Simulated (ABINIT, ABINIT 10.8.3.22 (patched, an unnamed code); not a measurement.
# RbBH4 (F-43m): G0W0 with ABINIT, start to end

Wanted: ground state, empty states, screening and self-energy for RbBH4 (F-43m).

Calculated with ABINIT 10.8.3.22 (patched build); PBEsol and many-body steps on it, plane waves.

### Step 1. The structure

The structure is cubic, space group F-43m (No. 216). Conventional cell: a = 6.906 Å, b = 6.906 Å, c = 6.906 Å, α = 90.00°, β = 90.00°, γ = 90.00°. Nearest to Rb lie 12 H at 2.92 Å and 6 B at 3.45 Å. Nearest to B lie 4 H at 1.23 Å and 6 Rb at 3.45 Å. H has 1 B at 1.23 Å and 6 H at 2.00 to 2.88 Å and 3 Rb at 2.92 Å nearest. Farther neighbours are not listed.

The cell and positions are those that the Materials Project relaxed with its own functionals (PBE, PBE+U or r2SCAN), kept fixed.

### Step 2. Ground state

This step: ABINIT 10.8.3.22 (patched build); DFT, PBEsol, plane waves, norm-conserving pseudopotentials.

The ground-state density comes first.

The input, run.abi:

```
acell 3*1.0 Angstrom
rprim 
  -0.000000000000 3.453240220000 3.453240220000
  3.453240220000 -0.000000000000 3.453240220000
  3.453240220000 3.453240220000 -0.000000000000
ntypat 3
znucl 37 5 1
natom 6
typat 1 2 3 3 3 3
xred 
  0.000000000000 0.000000000000 0.000000000000
  0.500000000000 0.500000000000 0.500000000000
  0.602415200000 0.602415200000 0.602415200000
  0.192754400000 0.602415200000 0.602415200000
  0.602415200000 0.602415200000 0.192754400000
  0.602415200000 0.192754400000 0.602415200000
pp_dirpath "pseudos"
pseudos "Rb.upf, B.upf, H.upf"
ecut 34
ngkpt 6 6 6
nshiftk 1
shiftk 0 0 0
kptopt 1
chksymbreak 0
nband 15
occopt 1
tolvrs 1e-10
nstep 60
prtwf 0
optforces 0
optstress 0
indata_prefix "in"
outdata_prefix "out"
tmpdata_prefix "tmp"
```

The run is started by

```console
$ abinit run.abi > log
```

Numbers of over 12 decimals in the logs are rounded to 6 here.

Log:

```text
.Version 10.8.3.22 of ABINIT. v10.8.2 released Aug 2026.

 Symmetries : space group F-4 3 m (#216); Bravais cF (face-center cubic)
================================================================================
 Values of the parameters that define the memory need of the present run
     intxc =       0    ionmov =       0      iscf =       7    lmnmax =       6
     lnmax =       6     mgfft =      50  mpssoang =       3    mqgrid =    3001
     natom =       6  nloc_mem =       1    nspden =       1   nspinor =       1
    nsppol =       1      nsym =      24    n1xccc =    2501    ntypat =       3
    occopt =       1   xclevel =       2
-    mband =          15        mffmem =           1         mkmem =          16
       mpw =        5281          nfft =      125000          nkpt =          16
================================================================================
  Rough estimation (10% accuracy) of disk space for files :
================================================================================

--------------------------------------------------------------------------------
------------- Echo of variables that govern the present computation ------------
--------------------------------------------------------------------------------
 -outvars: echo values of preprocessed input variables --------
            acell      1.8897261259E+00  1.8897261259E+00  1.8897261259E+00 Bohr

      chksymbreak           0
             ecut      3.40000000E+01 Hartree
-          fftalg         112

              ixc     -116133
              kpt      0.00000000E+00  0.00000000E+00  0.00000000E+00
                       1.66666667E-01  0.00000000E+00  0.00000000E+00
                       3.33333333E-01  0.00000000E+00  0.00000000E+00
                       5.00000000E-01  0.00000000E+00  0.00000000E+00
                       1.66666667E-01  1.66666667E-01  0.00000000E+00
                       3.33333333E-01  1.66666667E-01  0.00000000E+00
                       5.00000000E-01  1.66666667E-01  0.00000000E+00
                      -3.33333333E-01  1.66666667E-01  0.00000000E+00
                      -1.66666667E-01  1.66666667E-01  0.00000000E+00
   [... 5 further rows ...]
                      -3.33333333E-01  3.33333333E-01  1.66666667E-01
                      -3.33333333E-01  5.00000000E-01  1.66666667E-01
         kptrlatt        6    0    0      0    6    0      0    0    6
          kptrlen      5.53722162E+01
P           mkmem          16
            natom           6
            nband          15
            ngfft          50      50      50
             nkpt          16
            nstep          60
             nsym          24
           ntypat           3
              occ      2.000000  2.000000  2.000000  2.000000  2.000000  2.000000
                       2.000000  2.000000  0.000000  0.000000  0.000000  0.000000
[...]
optforces           0
        optstress           0
            prtwf           0
            rprim     -0.0000000000E+00  3.4532402200E+00  3.4532402200E+00
[...]
spgroup         216

           tolvrs      1.00000000E-10

             xred      0.0000000000E+00  0.0000000000E+00  0.0000000000E+00
[...]
znucl       37.00000    5.00000    1.00000

================================================================================

 chkinp: Checking input parameters for consistency.

================================================================================
== DATASET  1 ==================================================================
-   mpi_nproc: 1, omp_nthreads: -1 (-1 if OMP is not activated)

--- !DatasetInfo
iteration_state: {dtset: 1, }
dimensions: {natom: 6, nkpt: 16, mband: 15, nsppol: 1, nspinor: 1, nspden: 1, mpw: 5281, }
cutoff_energies: {ecut:  34.0, pawecutdg:  -1.0, }
electrons: {nelect:   1.60000000E+01, charge:   0.00000000E+00, occopt:   1.00000000E+00, tsmear:   1.00000000E-02, }

 Real(R)+Recip(G) space primitive vectors, cartesian coordinates (Bohr,Bohr^-1):
 R(1)=  0.0000000  6.5256783  6.5256783  G(1)= -0.0766204  0.0766204  0.0766204
 R(2)=  6.5256783  0.0000000  6.5256783  G(2)=  0.0766204 -0.0766204  0.0766204
 R(3)=  6.5256783  6.5256783  0.0000000  G(3)=  0.0766204  0.0766204 -0.0766204
 Unit cell volume ucvol=  5.5578519E+02 bohr^3
 Angles (23,13,12)=  6.00000000E+01  6.00000000E+01  6.00000000E+01 degrees

 getcut: wavevector=  0.0000  0.0000  0.0000  ngfft=  50  50  50
         ecut(hartree)=     34.000   => boxcut(ratio)=   2.06490

--- Pseudopotential description ------------------------------------------------
- Rb Generated using ONCVPSP code by D. R. Hamann
- 37.00000   9.00000  180301                  znucl, zion, pspdat
12 -116133 2 -1 2280                          pspcod,pspxc,lmax,lloc,mmax
     nproj     2     2     2
  pspatm : epsatm=   34.48401057
         --- l  ekb(1:nproj) -->
[...]
pspatm: atomic psp has been read  and splines computed

- B Generated using ONCVPSP code by D. R. Hamann
-  5.00000   3.00000  180301                  znucl, zion, pspdat
12 -116133 1 -1 1534                          pspcod,pspxc,lmax,lloc,mmax
     nproj     2     2     0
  pspatm : epsatm=    3.20154509
         --- l  ekb(1:nproj) -->
[...]
pspatm: atomic psp has been read  and splines computed

- H Generated using ONCVPSP code by D. R. Hamann
-  1.00000   1.00000  180301                  znucl, zion, pspdat
12 -116133 1 -1 1180                          pspcod,pspxc,lmax,lloc,mmax
     nproj     2     1     0
  pspatm : epsatm=    0.35585368
         --- l  ekb(1:nproj) -->
[...]
1   -0.494138
 pspatm: atomic psp has been read  and splines computed

   6.25743526E+02                                ecore*ucvol(ha*bohr**3)
--------------------------------------------------------------------------------

_setup2: Arith. and geom. avg. npw (full set) are    5261.162    5261.150

================================================================================

--- !BeginCycle
iteration_state: {dtset: 1, }
solver: {iscf: 7, nstep: 60, nline: 4, wfoptalg: 0, }
tolerances: {tolvrs: 1.00E-10, }

     iter   Etot(hartree)      deltaE(h)  residm     vres2
 ETOT  1  -32.228181315489    -3.223E+01 2.948E-02 1.426E+03
 ETOT  2  -32.356694399375    -1.285E-01 1.597E-02 4.408E+01
 ETOT  3  -32.362348603130    -5.654E-03 5.283E-03 1.068E+01
 ETOT  4  -32.363085309552    -7.367E-04 2.937E-03 7.824E-02
 ETOT  5  -32.363090805197    -5.496E-06 1.838E-03 7.576E-03
 ETOT  6  -32.363091084216    -2.790E-07 5.893E-04 1.770E-04
 ETOT  7  -32.363091091505    -7.289E-09 4.935E-04 1.601E-05
 ETOT  8  -32.363091091931    -4.262E-10 4.369E-04 2.083E-06
 ETOT  9  -32.363091091972    -4.167E-11 2.351E-04 6.708E-08
 ETOT 10  -32.363091091973    -8.598E-13 3.587E-04 1.983E-09
 ETOT 11  -32.363091091973    -4.263E-14 1.772E-04 1.618E-10
 ETOT 12  -32.363091091974    -1.080E-12 2.563E-04 6.372E-12

 At SCF step   12       vres2   =  6.37E-12 < tolvrs=  1.00E-10 =>converged.

--- !ResultsGS
iteration_state: {dtset: 1, }
comment   : Summary of ground state results
lattice_vectors:
- [ -0.0000000,   6.5256783,   6.5256783, ]
- [  6.5256783,  -0.0000000,   6.5256783, ]
- [  6.5256783,   6.5256783,  -0.0000000, ]
lattice_lengths: [   9.22870,    9.22870,    9.22870, ]
lattice_angles: [ 60.000,  60.000,  60.000, ] # degrees, (23, 13, 12)
lattice_volume:   5.5578519E+02
convergence: {deltae: -1.080E-12, res2:  6.372E-12, residm:  2.563E-04, diffor:  0.000E+00, }
etotal    :  -3.23630911E+01
entropy   :   0.00000000E+00
fermie    :  -1.01999336E-01
cartesian_stress_tensor: null
pressure_GPa: null
xred      :
- [  0.0000E+00,   0.0000E+00,   0.0000E+00, Rb]
- [  5.0000E-01,   5.0000E-01,   5.0000E-01,  B]
- [  6.0242E-01,   6.0242E-01,   6.0242E-01,  H]
- [  1.9275E-01,   6.0242E-01,   6.0242E-01,  H]
- [  6.0242E-01,   6.0242E-01,   1.9275E-01,  H]
- [  6.0242E-01,   1.9275E-01,   6.0242E-01,  H]
cartesian_forces: null
force_length_stats: {min: null, max: null, mean: null, }

 Integrated electronic density in atomic spheres:
 ------------------------------------------------
 Atom  Sphere_radius  Integrated_density
[...]
================================================================================

 ----iterations are completed or convergence reached----

 Mean square residual over all n,k,spin=   16.159E-07; max=  25.625E-05
 reduced coordinates (array xred) for    6 atoms
[...]
0.500000000000      0.500000000000      0.500000000000
       0.602415200000      0.602415200000      0.602415200000
       0.192754400000      0.602415200000      0.602415200000
       0.602415200000      0.602415200000      0.192754400000
       0.602415200000      0.192754400000      0.602415200000
 rms dE/dt=  0.0000E+00; max dE/dt=  0.0000E+00; dE/dt below (all hartree)
    1       0.000000000000      0.000000000000      0.000000000000
    2       0.000000000000      0.000000000000      0.000000000000
    3       0.000000000000      0.000000000000      0.000000000000
    4       0.000000000000      0.000000000000      0.000000000000
    5       0.000000000000      0.000000000000      0.000000000000
    6       0.000000000000      0.000000000000      0.000000000000

 cartesian coordinates (angstrom) at end:
    1      0.000000     0.000000     0.000000
    2      3.453240     3.453240     3.453240
    3      4.160569     4.160569     4.160569
    4      4.160569     2.745912     2.745912
    5      2.745912     2.745912     4.160569
    6      2.745912     4.160569     2.745912
 length scales=  1.889726125908  1.889726125908  1.889726125908 bohr
              =  1.000000000000  1.000000000000  1.000000000000 angstroms
 prteigrs : about to open file out_EIG
 Fermi (or HOMO) energy (hartree) =  -0.10200   Average Vxc (hartree)=  -0.27575
 Eigenvalues (hartree) for nkpt=  16  k points:
 kpt#   1, nband= 15, wtk=  0.00463, kpt=  0.0000  0.0000  0.0000 (reduced coord)
  -0.97048   -0.38533   -0.38533   -0.38533   -0.31202   -0.10200   -0.10200   -0.10200
   0.12464    0.17413    0.17413    0.17413    0.23095    0.23095    0.28119
 prteigrs : prtvol=0 or 1, do not print more k-points.

--- !EnergyTerms
iteration_state     : {dtset: 1, }
comment             : Components of total free energy in Hartree
kinetic             :  1.15735849903960E+01
hartree             :  6.60307961904799E+00
xc                  : -9.62371331264122E+00
Ewald energy        : -2.01877193041417E+01
psp_core            :  1.12587297806713E+00
local_psp           : -2.03628944997692E+01
non_local_psp       : -1.49130156293338E+00
total_energy        : -3.23630910919744E+01
total_energy_eV     : -8.80644571817582E+02
band_energy         : -5.56243107619052E+00

== END DATASET(S) ==============================================================
================================================================================

 -outvars: echo values of variables after computation  --------
           etotal     -3.2363091092E+01
            nband          15
             nkpt          16
          spgroup         216
 [... the other variables as echoed above ...]

 Calculation completed.
```

Elapsed: 50 s, on 1 MPI rank of Arm Neoverse V1, shared host; peak memory 0.11 GiB.

Numbers from this step:

```yaml
total_energy: -880.6446 eV
gap: 5.909 eV
k_of_the_valence_top: 0, 0, 0
k_of_the_conduction_bottom: 0.5, 0.5, 0
least_direct_gap: 6.018 eV
```

The gap is indirect, with the least direct gap 0.11 eV higher.

(Continued in part 2 of 3.)

[Paths, hosts, dates, memory and timing lines, banners, echoed tables and standing remarks are left out of the program output.]

[Logs are printed without paths, hosts, clocks, repeated set-up lines and the standing remarks that a program may print on its own settings, such as how far it seeks lower states.]

[Runs of the session that timed out or met a known fault of the program may be left out.]

[Hosts, paths, dates, database ids (printed as entryN), source tags and the programs' standing remarks are cut or masked in the printed files.]

[G0W0 gaps are taken among the corrected bands and points alone; a level outside them can change the order at an edge.]

[Where the unnamed code stands beside ABINIT at settings called matched, ABINIT's density can come from a denser mesh and the files from another edition; pairs whose starting gaps differed by over 0.03 eV were left out, so agreement reads better than it is.]
